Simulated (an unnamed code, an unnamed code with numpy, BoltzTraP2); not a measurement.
# Band extrema and thermoelectric coefficients of NaCoO2, part 3 of 3

Aim: where do the bands of NaCoO2 have their extrema, how heavy are electrons and holes, and what Seebeck coefficient follows?

unnamed code; DFT LDA, scalar-relativistic, plane waves, PAW.

So far, gap on the ground-state mesh (eV): step 2 (a first look on a coarse mesh) 0.852; step 3 (rough relaxation) 0.929; step 4 (relaxing the structure) 0.843; step 5 (tight relaxation) 0.843. The relaxed cell has a = 2.858, c = 15.067 Å (conventional setting).

## Step 8: Locating the extrema

Contents of input.yaml:

```yaml
crystal:
  lattice:
    - [1.4288297105, 0.8249353807, 5.022300381]
    - [-1.4288297105, 0.8249353807, 5.022300381]
    - [0.0, -1.6498702733, 5.0223004612]
  atoms:
    - { symbol: Na, position: [1.0, 0.0, 0.0] }
    - { symbol: Co, position: [0.5, 0.5, 0.5] }
    - { symbol: O, position: [0.2296013451, 0.2296013451, 0.2296013451] }
    - { symbol: O, position: [0.7703986549, 0.7703986549, 0.7703986549] }
kpoints:
  mp_grid: { grid: [12, 12, 12] }
hamiltonian:
  xc: lda
scf:
  occupations: { method: gaussian, width: 0.01 }
  n_extra_bands: 10
output:
  eigenvalues: true
  eigenstates:
    kpoints:
      - [0.233937316, 0.233937316, -0.49692545]
      - [0.239354786, 0.228519847, -0.49692545]
      - [0.237065095, 0.237065095, -0.503181005]
      - [0.252979587, 0.252979587, -0.47788318]
      - [0.239979719, 0.23231826, -0.501348795]
      - [0.235556373, 0.227894913, -0.492502105]
      - [0.251232965, 0.243571505, -0.483460532]
      - [0.224303128, 0.216641668, -0.510390369]
      [... 49 more points cut here ...]
checkpoint:
  read: start.run
  write: ck
  compress: false
  write_wavefunctions: false
  write_every: 100000
```

Started as:

```sh
> dft run input.yaml --threads 2 --pin off --max-ram 5120MiB --backend cpu --events-out ev --progress --plain --runs-dir out
```

Numbers of over 12 decimals in the logs are rounded to 6 here.

The program printed:

```text
[...]
Crystal: 4 atoms, lattice volume = 35.518 Å³
Basis set: ecut = 420 eV, 689 PW (Γ), FFT grids on a1−a3, a2−a3, a3
Bands: 29, of which v1, the nominal top of the filled ones, is band 19 counted from 1 (18 counted from 0)
Symmetry: 12 space group operations
[...]
k-points: 189 of 1728
[...]
--- Band table (eV; the first three rows and the last of 189) ---
  k-point 0: bands = [... 15 lower, 9.0771, 10.2226, 10.2226, 11.3690, 13.5654, 13.5654, 15.4761, 19.5117, ... 6 higher]
  k-point 1: bands = [... 15 lower, 8.9615, 10.3895, 10.4515, 11.3922, 13.3576, 13.5123, 15.7795, 19.8131, ... 6 higher]
  k-point 2: bands = [... 15 lower, 9.0626, 10.5456, 10.7991, 11.4298, 12.9101, 13.3998, 16.5511, 20.4478, ... 6 higher]
  k-point 188: bands = [... 15 lower, 9.0046, 10.2274, 10.2274, 11.4940, 13.6208, 13.6208, 17.1636, 18.8025, ... 6 higher]
[key lines of the parts left out:]
SCF converged after 2 iterations
Free energy (F): -7640.527830 eV
Fermi energy:    11.988124 eV
```

The job ended after 1.4 s (2 threads of AMD EPYC 9R45, shared host; peak memory 0.45 GiB; 2.6 s of CPU time).

## Step 9: Effective masses

The curvature is taken from levels at small steps around each extremum, in 13 directions and at two step lengths.

input.yaml, the sections that differ from step 8:

```yaml
output:
  eigenvalues: true
  eigenstates:
    kpoints:
      - [0.233628238, 0.233628238, -0.497549736]
      - [0.235447481, 0.231808996, -0.497549736]
      - [0.234678578, 0.234678578, -0.499650416]
      - [0.24002283, 0.24002283, -0.491155145]
      - [0.23565734, 0.233084542, -0.499035141]
      - [0.234171934, 0.231599137, -0.496064331]
      - [0.239436296, 0.236863498, -0.493028077]
      - [0.230392978, 0.22782018, -0.502071395]
      [... 151 more points cut here ...]
# crystal, kpoints, hamiltonian, scf, checkpoint: as in step 8
```

The program printed:

```text
[...]
Crystal: 4 atoms, lattice volume = 35.518 Å³
Basis set: ecut = 420 eV, 689 PW (Γ), FFT grids on a1−a3, a2−a3, a3
Bands: 29, of which v1, the nominal top of the filled ones, is band 19 counted from 1 (18 counted from 0)
Symmetry: 12 space group operations
[...]
k-points: 189 of 1728
[...]
SCF iter   2: F=-7640.527830 eV  HF=-7640.527830 eV  |F-HF|=5.99e-10  |Δ(HF+E_count)|=   2.74e-8  Δρ=1.57e-6  dr2=6.39e-10  ethr=1.00e-12  ⟨swp⟩=4.9  Hψ=17188  notcnv=0
SCF 1 converged in 2 iterations: F = -7640.527830 eV  dr2 = 6.39e-10
[...]
SCF converged after 2 iterations
Free energy (F): -7640.527830 eV
[...]
Internal energy: -7640.527830 eV  (E = F + TS)
E sigma→0 (E₀):  -7640.527830 eV
Fermi energy:    11.988124 eV
[...]
--- Band table (eV; the first three rows and the last of 189) ---
  k-point 0: bands = [... 15 lower, 9.0771, 10.2226, 10.2226, 11.3690, 13.5654, 13.5654, 15.4761, 19.5117, ... 6 higher]
  k-point 1: bands = [... 15 lower, 8.9615, 10.3895, 10.4515, 11.3922, 13.3576, 13.5123, 15.7795, 19.8131, ... 6 higher]
  k-point 2: bands = [... 15 lower, 9.0626, 10.5456, 10.7991, 11.4298, 12.9101, 13.3998, 16.5511, 20.4478, ... 6 higher]
  k-point 188: bands = [... 15 lower, 9.0046, 10.2274, 10.2274, 11.4940, 13.6208, 13.6208, 17.1636, 18.8025, ... 6 higher]
```

Elapsed: 1.9 s, on 2 threads; peak memory 0.47 GiB; 3.6 s of CPU time.

This step gave:

```
gap                             : 0.8265 eV
least direct gap at the extrema : 0.9418 eV
```

Principal masses from central differences at 0.008 and 0.03 1/Å; none where several bands meet, where no mass tensor could be fitted or where the gap at the point is too small for a parabola. Band extrema:

```tsv
band	point	k1	k2	k3	valleys in the zone	degeneracy	E - E_VBM (eV)	direct gap there (eV)	m1 (m_e)	m2 (m_e)	m3 (m_e)	DOS mass of one valley (m_e)	conductivity mass (m_e)	non-parabolicity (1/eV)
conduction	(0.23,0.23,0.5)	0.2336	0.2336	-0.4975	6	1	0.8265	0.9418	0.667	1.36	1.71	1.16	1.06	-
valence	(0.38,0.38,0.54)	0.3845	0.3845	-0.4597	6	1	0	1.298	2.14	5.3	10.6	4.93	4	-
valence	Γ-S_0 0.73	0	0.2499	-0.25	6	1	-0.2199	1.461	1.89	3.42	7.41	3.64	3.14	-
```

Cartesian directions of the cell. Directional masses, by row:

```tsv
band	point	branch from the edge	offset from the edge (eV)	m along 100 (m_e)	m along 010 (m_e)	m along 001 (m_e)	m along 110 (m_e)	m along 101 (m_e)	m along 011 (m_e)	m along 111 (m_e)
conduction	(0.23,0.23,0.5)	1	0	1.71	0.666	1.36	0.961	1.51	0.917	1.09
valence	(0.38,0.38,0.54)	1	0	11.9	2.46	4.26	3.94	5.82	4.63	5.5
valence	Γ-S_0 0.73	1	0	2.21	2.88	6.44	2.03	2.63	3.39	2.18
```

The refined gap is 0.827 eV, 17 meV under the value on the ground-state mesh, which misses an extremum.

## Step 10: Transport from the interpolated bands

The bands are interpolated by star functions and summed on a fine mesh. With rigid bands and one relaxation time τ, the Seebeck coefficient is free of τ and the conductivities scale with it.

This step: DFT LDA, scalar-relativistic, plane waves, PAW (unnamed code with numpy post-processing).

This step gave:

| Property | Result |
| --- | --- |
| hole density-of-states mass at 300 K | 14.6 m_e, all valleys |
| electron density-of-states mass at 300 K | 4.05 m_e, all valleys; rough where light |
| gap used | 0.8265 eV |

Rigid bands, constant relaxation time; rows that the mesh does not resolve are left out; y agrees with x. Transport, by row, the first 40 of 48 rows:

```tsv
T (K)	doping (cm^-3, + holes)	mu - E_VBM (eV)	S x (uV/K)	S z (uV/K)	sigma/tau x (1/(Ω m s))	sigma/tau z (1/(Ω m s))	kappa_e/tau x (W/(m K s))	kappa_e/tau z (W/(m K s))	S² sigma/tau x (W/(m K² s))	S² sigma/tau z (W/(m K² s))	R_H, B along z (cm³/C)	Lorenz number (1e-8 V²/K²)	conductivity mass (m_e)	minority/majority carriers	mean S with tau ~ 1/DOS (uV/K)
300	-1.00e21	0.9043	-114.1	-111	2.44e19	1.61e19	1.52e14	9.93e13	3.17e11	1.98e11	-0.00485	2.08	1.3	9.00e-16	-66.1
300	-3.00e20	0.8485	-194.2	-191	7.76e18	5.22e18	4.52e13	2.98e13	2.93e11	1.91e11	-0.0165	1.93	1.22	2.60e-14	-141.9
300	-1.00e20	0.8122	-280.7	-277.6	2.63e18	1.78e18	1.48e13	9.80e12	2.08e11	1.37e11	-0.0496	1.87	1.2	3.20e-13	-226
300	-3.00e19	0.7781	-381.4	-378.3	7.96e17	5.40e17	4.42e12	2.92e12	1.16e11	7.73e10	-0.165	1.84	1.19	4.00e-12	-325.5
300	-1.00e19	0.7489	-475.2	-472.1	2.66e17	1.80e17	1.47e12	9.73e11	6.00e10	4.02e10	-0.497	1.83	1.19	3.70e-11	-418.9
300	-3.00e18	0.7175	-578.6	-575.6	7.98e16	5.42e16	4.41e11	2.92e11	2.67e10	1.79e10	-1.66	1.83	1.19	4.10e-10	-522.3
300	-1.00e18	0.689	-673.2	-670.2	2.66e16	1.81e16	1.47e11	9.72e10	1.21e10	8.11e9	-4.97	1.83	1.19	3.70e-9	-616.8
300	-1.00e17	0.6294	-871.6	-868.5	2.66e15	1.81e15	1.47e10	9.72e9	2.02e9	1.36e9	-49.7	1.83	1.19	3.70e-7	-815.2
300	1.00e17	0.2468	998.3	985.1	5.53e14	5.01e14	2.48e9	1.59e9	5.52e8	4.86e8	39.8	1.36	5.26	3.70e-7	982
300	1.00e18	0.1872	799.9	786.7	5.53e15	5.01e15	2.47e10	1.58e10	3.54e9	3.10e9	3.98	1.35	5.26	3.70e-9	783.6
300	3.00e18	0.1588	705.2	692	1.66e16	1.50e16	7.42e10	4.75e10	8.26e9	7.19e9	1.33	1.35	5.26	4.10e-10	689
300	1.00e19	0.1276	601.5	588.3	5.53e16	5.00e16	2.48e11	1.58e11	2.00e10	1.73e10	0.399	1.36	5.26	3.70e-11	585.2
300	3.00e19	0.0991	506.9	493.6	1.66e17	1.50e17	7.44e11	4.75e11	4.26e10	3.65e10	0.133	1.36	5.26	4.10e-12	490.6
300	1.00e20	0.0674	403.2	389.7	5.52e17	4.99e17	2.49e12	1.59e12	8.97e10	7.57e10	0.0401	1.37	5.27	3.60e-13	386.9
300	3.00e20	0.0373	308.9	294.7	1.65e18	1.48e18	7.58e12	4.78e12	1.57e11	1.29e11	0.0136	1.39	5.31	3.80e-14	292.5
300	1.00e21	2.00e-4	206.8	189.8	5.39e18	4.80e18	2.64e13	1.61e13	2.31e11	1.73e11	0.00431	1.48	5.43	2.70e-15	189.6
600	-1.00e21	0.8709	-188.3	-181.8	2.15e19	1.39e19	2.28e14	1.36e14	7.63e11	4.59e11	-0.00465	1.73	1.49	1.50e-7	-127.3
600	-3.00e20	0.7932	-282.6	-276.5	6.77e18	4.42e18	6.99e13	4.22e13	5.41e11	3.38e11	-0.0159	1.69	1.41	2.30e-6	-219.6
600	-1.00e20	0.7316	-374.3	-368.3	2.29e18	1.50e18	2.34e13	1.42e13	3.21e11	2.04e11	-0.048	1.67	1.39	2.30e-5	-310.7
600	-3.00e19	0.6677	-476.8	-470.9	6.90e17	4.53e17	7.11e12	4.32e12	1.57e11	1.00e11	-0.16	1.69	1.38	2.60e-4	-413
600	-1.00e19	0.6105	-570.2	-564.2	2.31e17	1.52e17	2.57e12	1.58e12	7.51e10	4.83e10	-0.48	1.83	1.38	0.0024	-506.9
600	-3.00e18	0.5493	-663.2	-656.8	7.13e16	4.69e16	1.45e12	9.20e11	3.14e10	2.02e10	-1.55	3.35	1.37	0.025	-606.2
600	-1.00e18	0.5005	-692.6	-683.9	2.86e16	1.89e16	2.08e12	1.37e12	1.37e10	8.83e9	-3.71	12.1	-	0.17	-673.2
600	-1.00e17	0.4594	-557.9	-542.4	1.47e16	9.77e15	3.64e12	2.39e12	4.58e9	2.88e9	-6.18	41.2	-	0.82	-679.2
600	1.00e17	0.4489	-470.2	-452.7	1.29e16	8.61e15	4.12e12	2.69e12	2.85e9	1.77e9	-6.41	52.9	-	0.82	-659.7
600	1.00e18	0.4078	88.4	96.8	1.06e16	7.28e15	4.96e12	3.15e12	82700000	68200000	-3.26	76.5	-	0.17	-396.5
600	3.00e18	0.3591	589.8	559.6	1.71e16	1.21e16	3.15e12	1.92e12	5.96e9	3.78e9	0.594	29.6	5.61	0.025	253.9
600	1.00e19	0.298	653.5	607.3	5.05e16	3.59e16	1.47e12	7.68e11	2.16e10	1.32e10	0.453	4.5	6.19	0.0024	577.5
600	3.00e19	0.2411	576.1	528	1.50e17	1.06e17	1.67e12	6.23e11	4.97e10	2.96e10	0.162	1.63	6.25	2.70e-4	538.3
600	1.00e20	0.1784	474.5	425.9	4.98e17	3.52e17	4.54e12	1.43e12	1.12e11	6.39e10	0.049	1.3	6.27	2.40e-5	441.2
600	3.00e20	0.1202	380.3	330.8	1.49e18	1.04e18	1.34e13	4.11e12	2.15e11	1.14e11	0.0164	1.28	6.3	2.60e-6	347.1
600	1.00e21	0.0529	277.8	225.1	4.91e18	3.34e18	4.50e13	1.36e13	3.79e11	1.69e11	0.00502	1.31	6.42	2.10e-7	243.4
900	-1.00e21	0.8174	-236.5	-223	1.84e19	1.14e19	2.55e14	1.25e14	1.03e12	5.67e11	-0.00449	1.46	1.76	1.40e-4	-171.9
900	-3.00e20	0.7135	-334.8	-322.4	5.74e18	3.60e18	8.18e13	4.09e13	6.44e11	3.75e11	-0.0153	1.51	1.68	0.0018	-269.6
900	-1.00e20	0.6262	-422.4	-411.1	1.97e18	1.24e18	3.79e13	1.89e13	3.52e11	2.10e11	-0.0452	2.03	1.66	0.017	-359.9
900	-3.00e19	0.5423	-478	-473.3	7.00e17	4.40e17	4.16e13	2.03e13	1.60e11	9.85e10	-0.124	6.25	-	0.14	-440.4
900	-1.00e19	0.4953	-443.4	-453.7	4.12e17	2.56e17	6.04e13	2.95e13	8.09e10	5.27e10	-0.192	15.5	-	0.48	-464.1
900	-3.00e18	0.4753	-393.3	-415	3.40e17	2.10e17	7.11e13	3.49e13	5.25e10	3.61e10	-0.214	22.1	-	0.8	-460.6
900	-1.00e18	0.4694	-373	-398.8	3.23e17	1.99e17	7.43e13	3.66e13	4.49e10	3.16e10	-0.218	24.4	-	0.93	-457
900	-1.00e17	0.4668	-362.9	-390.6	3.16e17	1.94e17	7.58e13	3.74e13	4.16e10	2.96e10	-0.219	25.4	-	0.99	-454.9
```

Mean of the diagonal. Table of Seebeck coefficient by p-type doping:

```tsv
p-type doping (cm^-3)	300 K (μV/K)	600 K (μV/K)	900 K (μV/K)
1.0e17	994	-464	-370
1.0e18	796	91.2	-360
3.0e18	701	580	-336
1.0e19	597	638	-232
3.0e19	502	560	83.6
1.0e20	399	458	401
3.0e20	304	364	388
1.0e21	201	260	294
```

The density of states has structure finer than the step of the table below, so its rows give means over 0.1 eV, whole bins alone (the curve runs from -1.5 to 2.32 eV). Peaks (eV: height): -1.08: 8.07, -0.64: 9.48, -0.58: 8.71, -0.30: 9.64, -0.16: 4.24, 1.42: 9.86, 1.78: 5.79.

Table of density of states by energy, zero at the valence-band maximum; means over each step:

```tsv
energy (eV)	density of states (states/eV/cell)
-1.4	0.0151
-1.3	0.633
-1.2	1.91
-1.1	5.94
-1.0	7.13
-0.9	5.17
-0.8	1.95
-0.7	5.34
-0.6	7.77
-0.5	3.68
-0.4	6.14
-0.3	7.57
-0.2	3.14
-0.1	2.62
0.0	1.00
0.1	0
0.2	0
0.3	0
0.4	0
0.5	0
0.6	0
0.7	0
0.8	0.0513
0.9	0.581
1.0	1.29
1.1	1.85
1.2	2.86
1.3	5.09
1.4	7.40
1.5	5.83
1.6	3.28
1.7	3.84
1.8	4.77
1.9	2.37
2.0	0.778
2.1	0.0150
2.2	0
```

The hot, lightly doped rows show conduction by both carriers. Its onset is set by the gap, which a semilocal level does not get right.

Settings: bands on 18×18×18 points, 3243 star functions (5 a point), sums on 120×120×120; no shift of the gap.

The thermal density-of-states mass of electrons, 4.0 mₑ, agrees with 3.8 mₑ from the curvature and the valley count.

## Step 11: BoltzTraP2

A public code on the same bands checks the own sums.

This step: DFT LDA, scalar-relativistic, plane waves, PAW; rigid bands, constant relaxation time (BoltzTraP2 26.3.1).

Started as:

```sh
> btp2 -vv -n 2 interpolate -m 5 -e -0.1 -E 0.1 boltztrap.boltztrap
> btp2 -vv -n 2 integrate interpolation.bt2 250:800:250
```

The program printed:

```text
[... loader messages cut ...]
INFO    │ successfully loaded a VASP calculation
INFO    │ Fermi energy: 0.440384
INFO    │ Number of independent second-order linear response tensors: 2
INFO    │ Nvalence (before BANDANA) = 38.0
INFO    │ BANDANA output
INFO    │ 16 0.375672 0.395974 True
INFO    │ 17 0.375672 0.412104 True
INFO    │ 18 0.408317 0.425111 True
INFO    │ 19 0.455657 0.500555 True
INFO    │ 20 0.475454 0.500555 True
INFO    │ Nvalence (after BANDANA chops off low and high lying bands) = 6.0
INFO    │ there are 580 irreducible k points in the input
INFO    │ 2900 irreducible k points have been requested
INFO    │ 12 unique rotations
INFO    │ 34800 total k points in the sphere
INFO    │ 3059 irreducible k points have been generated
INFO    │ the interpolation took 0.608 s
INFO    │ about to save the results to <dir>
INFO    │ saving the results took 0.0713 s
INFO    │ successfully loaded a BT2 calculation
INFO    │ Fermi energy: 0.440384
INFO    │ sucessfully loaded interpolation.bt2
INFO    │ rebuilding the bands took 0.375 s
INFO    │ computing the DOS took 0.199 s
INFO    │ smoothing the DOS took 0.000341 s
INFO    │ Temperatures: [250. 500. 750.]
INFO    │ Fermi level from DFT: 0.440384
INFO    │ Refined Fermi level: 0.440484
INFO    │ Intrinsic chemical potential for each T: [0.44048394 0.44048394 0.44048394]
INFO    │ Chemical potentials: [0.39760544 0.39800064 0.39839583 0.39879103 0.39918622 0.39958141
INFO    │  ...
INFO    │ computing the FD moments took 0.0252 s
INFO    │ trace output file: interpolation.trace
INFO    │ conductivity/seebeck output file: interpolation.condtens
INFO    │ Hall coefficient output file: interpolation.halltens
INFO    │ JSON output file: interpolation.btj
```

Wall time 2.9 s (2 threads); peak memory 0.56 GiB; 3.4 s of CPU time.

Resolved: 1.6 or more steps of the interpolation mesh to the thermal or Fermi wavevector, and some 400 points in the thermal shell; interpolated between the rows of .condtens and .halltens to the stated doping; y agrees with x. Transport, by row:

```tsv
T (K)	doping (cm^-3, + holes)	mu - E_VBM (eV)	S x (uV/K)	S z (uV/K)	sigma/tau x (1/(Ω m s))	sigma/tau z (1/(Ω m s))	kappa_e/tau x (W/(m K s))	kappa_e/tau z (W/(m K s))	R_H xyz, B along z (cm³/C)	resolved by the mesh
250	-1.00e21	0.9077	-97.3	-95	2.46e19	1.64e19	1.34e14	8.74e13	-0.0049	yes
250	-3.00e20	0.8548	-172	-169.7	7.92e18	5.37e18	3.91e13	2.59e13	-0.0165	no
250	-1.00e20	0.8222	-256.1	-255.1	2.70e18	1.83e18	1.28e13	8.41e12	-0.0495	yes
250	-3.00e19	0.7929	-355.6	-355.4	8.17e17	5.52e17	3.81e12	2.49e12	-0.165	yes
250	-1.00e19	0.7682	-448.9	-449	2.73e17	1.84e17	1.27e12	8.28e11	-0.494	yes
250	-1.00e18	0.7182	-646.7	-646.9	2.73e16	1.84e16	1.26e11	8.24e10	-4.94	yes
250	1.00e18	0.1515	781	773.5	5.69e15	5.28e15	2.08e10	1.56e10	3.71	yes
250	1.00e19	0.1018	582.7	575.1	5.68e16	5.28e16	2.10e11	1.56e11	0.372	yes
250	3.00e19	0.078	488.1	480.4	1.70e17	1.58e17	6.31e11	4.68e11	0.124	yes
250	1.00e20	0.0514	384.6	376.6	5.67e17	5.26e17	2.12e12	1.57e12	0.0375	yes
250	3.00e20	0.026	290.5	281.9	1.69e18	1.56e18	6.44e12	4.73e12	0.0127	yes
250	1.00e21	-0.0061	189	178	5.50e18	5.05e18	2.25e13	1.61e13	0.00408	yes
500	-1.00e21	0.8845	-167.5	-162.4	2.25e19	1.47e19	2.10e14	1.30e14	-0.00472	yes
500	-3.00e20	0.8149	-258.6	-254	7.11e18	4.70e18	6.41e13	4.02e13	-0.0161	yes
500	-1.00e20	0.762	-349.2	-344.9	2.41e18	1.60e18	2.14e13	1.34e13	-0.0486	yes
500	-3.00e19	0.7081	-451.4	-447.2	7.27e17	4.83e17	6.43e12	4.04e12	-0.162	yes
500	-1.00e19	0.6602	-545.6	-541.5	2.43e17	1.61e17	2.15e12	1.35e12	-0.487	yes
500	-1.00e18	0.561	-740.9	-736.4	2.45e16	1.62e16	2.73e11	1.81e11	-4.83	yes
500	1.00e18	0.3378	798.5	768.4	5.32e15	4.14e15	3.15e11	1.91e11	3.85	yes
500	1.00e19	0.2388	653.2	614.4	5.16e16	4.02e16	4.20e11	1.63e11	0.47	yes
500	3.00e19	0.1913	559.1	520	1.55e17	1.21e17	1.19e12	4.43e11	0.157	yes
500	1.00e20	0.1389	455.5	416.1	5.15e17	4.00e17	3.96e12	1.46e12	0.0473	yes
500	3.00e20	0.0901	361.3	320.9	1.54e18	1.19e18	1.19e13	4.37e12	0.0159	yes
500	1.00e21	0.0328	259.1	215.1	5.07e18	3.80e18	4.06e13	1.44e13	0.0049	yes
750	-1.00e21	0.8466	-214.6	-204.7	1.99e19	1.27e19	2.46e14	1.34e14	-0.00456	yes
750	-3.00e20	0.7559	-311.6	-302.6	6.25e18	4.02e18	7.59e13	4.21e13	-0.0156	yes
750	-1.00e20	0.6811	-403.8	-395.1	2.11e18	1.36e18	2.63e13	1.47e13	-0.0471	yes
750	-3.00e19	0.6027	-502	-493.7	6.46e17	4.16e17	1.07e13	6.00e12	-0.155	yes
750	-1.00e19	0.537	-562.1	-556	2.40e17	1.55e17	1.09e13	6.12e12	-0.408	yes
750	-1.00e18	0.4717	-475.5	-482.8	9.94e16	6.38e16	2.05e13	1.16e13	-0.837	no
750	1.00e18	0.45	-356.3	-373.8	8.05e16	5.15e16	2.48e13	1.41e13	-0.879	yes
750	1.00e19	0.3845	242.3	192	7.47e16	4.69e16	2.65e13	1.52e13	-0.167	yes
750	3.00e19	0.3191	519.7	462.2	1.52e17	9.41e16	1.42e13	7.86e12	0.114	yes
750	1.00e20	0.2416	489.4	431.1	4.75e17	2.93e17	8.96e12	3.64e12	0.0494	yes
750	3.00e20	0.1693	401.9	342.9	1.41e18	8.64e17	1.61e13	4.57e12	0.017	yes
750	1.00e21	0.0869	299.8	238.4	4.66e18	2.75e18	4.97e13	1.28e13	0.00519	yes
```

## Step 12: Summary of results

```
gap                                                      : 0.827 eV, indirect
valence-band maximum                                     : k = (0.38, 0.38, 0.54)
conduction-band minimum                                  : k = (0.23, 0.23, 0.5)
electron masses (mₑ)                                     : 0.667, 1.36, 1.71
electron valleys                                         : 6
hole masses (mₑ)                                         : 2.14, 5.3, 10.6
hole valleys                                             : 6
Seebeck coefficient at 300 K, n-type 1e19 cm⁻³ (x, y, z) : -475, -475, -472 µV/K
Seebeck coefficient at 300 K, p-type 1e19 cm⁻³ (x, y, z) : 602, 602, 588 µV/K
```

What this shows: NaCoO2 has an indirect gap of 0.83 eV at this level, from k = (0.38, 0.38, 0.54) to k = (0.23, 0.23, 0.5), with conductivity masses of 1.1 mₑ (from the curvature) for electrons and 4 mₑ for holes. The conduction valley is anisotropic: its heaviest mass is 2.6 times its lightest. At 1e20 cm⁻³ and 300 K the power factor over τ is larger for electrons, by a factor of 2.2; equal relaxation times are assumed, which favours heavy bands. At low doping and high temperature, carriers excited across this gap cut the Seebeck coefficient and raise the Lorenz number. Between 1e17 and 1e18 cm⁻³ the Seebeck coefficient of holes falls by 198 µV/K, the (k/e) ln 10 = 198 µV/K a decade of a non-degenerate gas. At 300 K and 1e18 cm⁻³ the holes give a Lorenz number of 1.35e-8 V²/K², against 1.86e-8 for one parabolic band: bands that are flat along one direction or narrow against kT pull it down (1.49e-8 in two dimensions). Holes this heavy tend to trap themselves as small polarons, for which band transport fails. Semilocal functionals usually give gaps that are too small, and light masses that are too light along with them. The run has no spin, although the cell holds d or f elements that can carry moments. Heavy hole masses rest on level differences of a few meV, which the changing plane-wave count disturbs at this cutoff; they can be off by a quarter.

[Launcher and loader lines and one remark on files are left out of these logs.]

[Logs are printed without paths, hosts, clocks, repeated set-up lines and the standing remarks that a program may print on its own settings, such as how far it seeks lower states.]

[Hosts, paths, dates, database ids (printed as entryN), source tags and the programs' standing remarks are cut or masked in the printed files.]
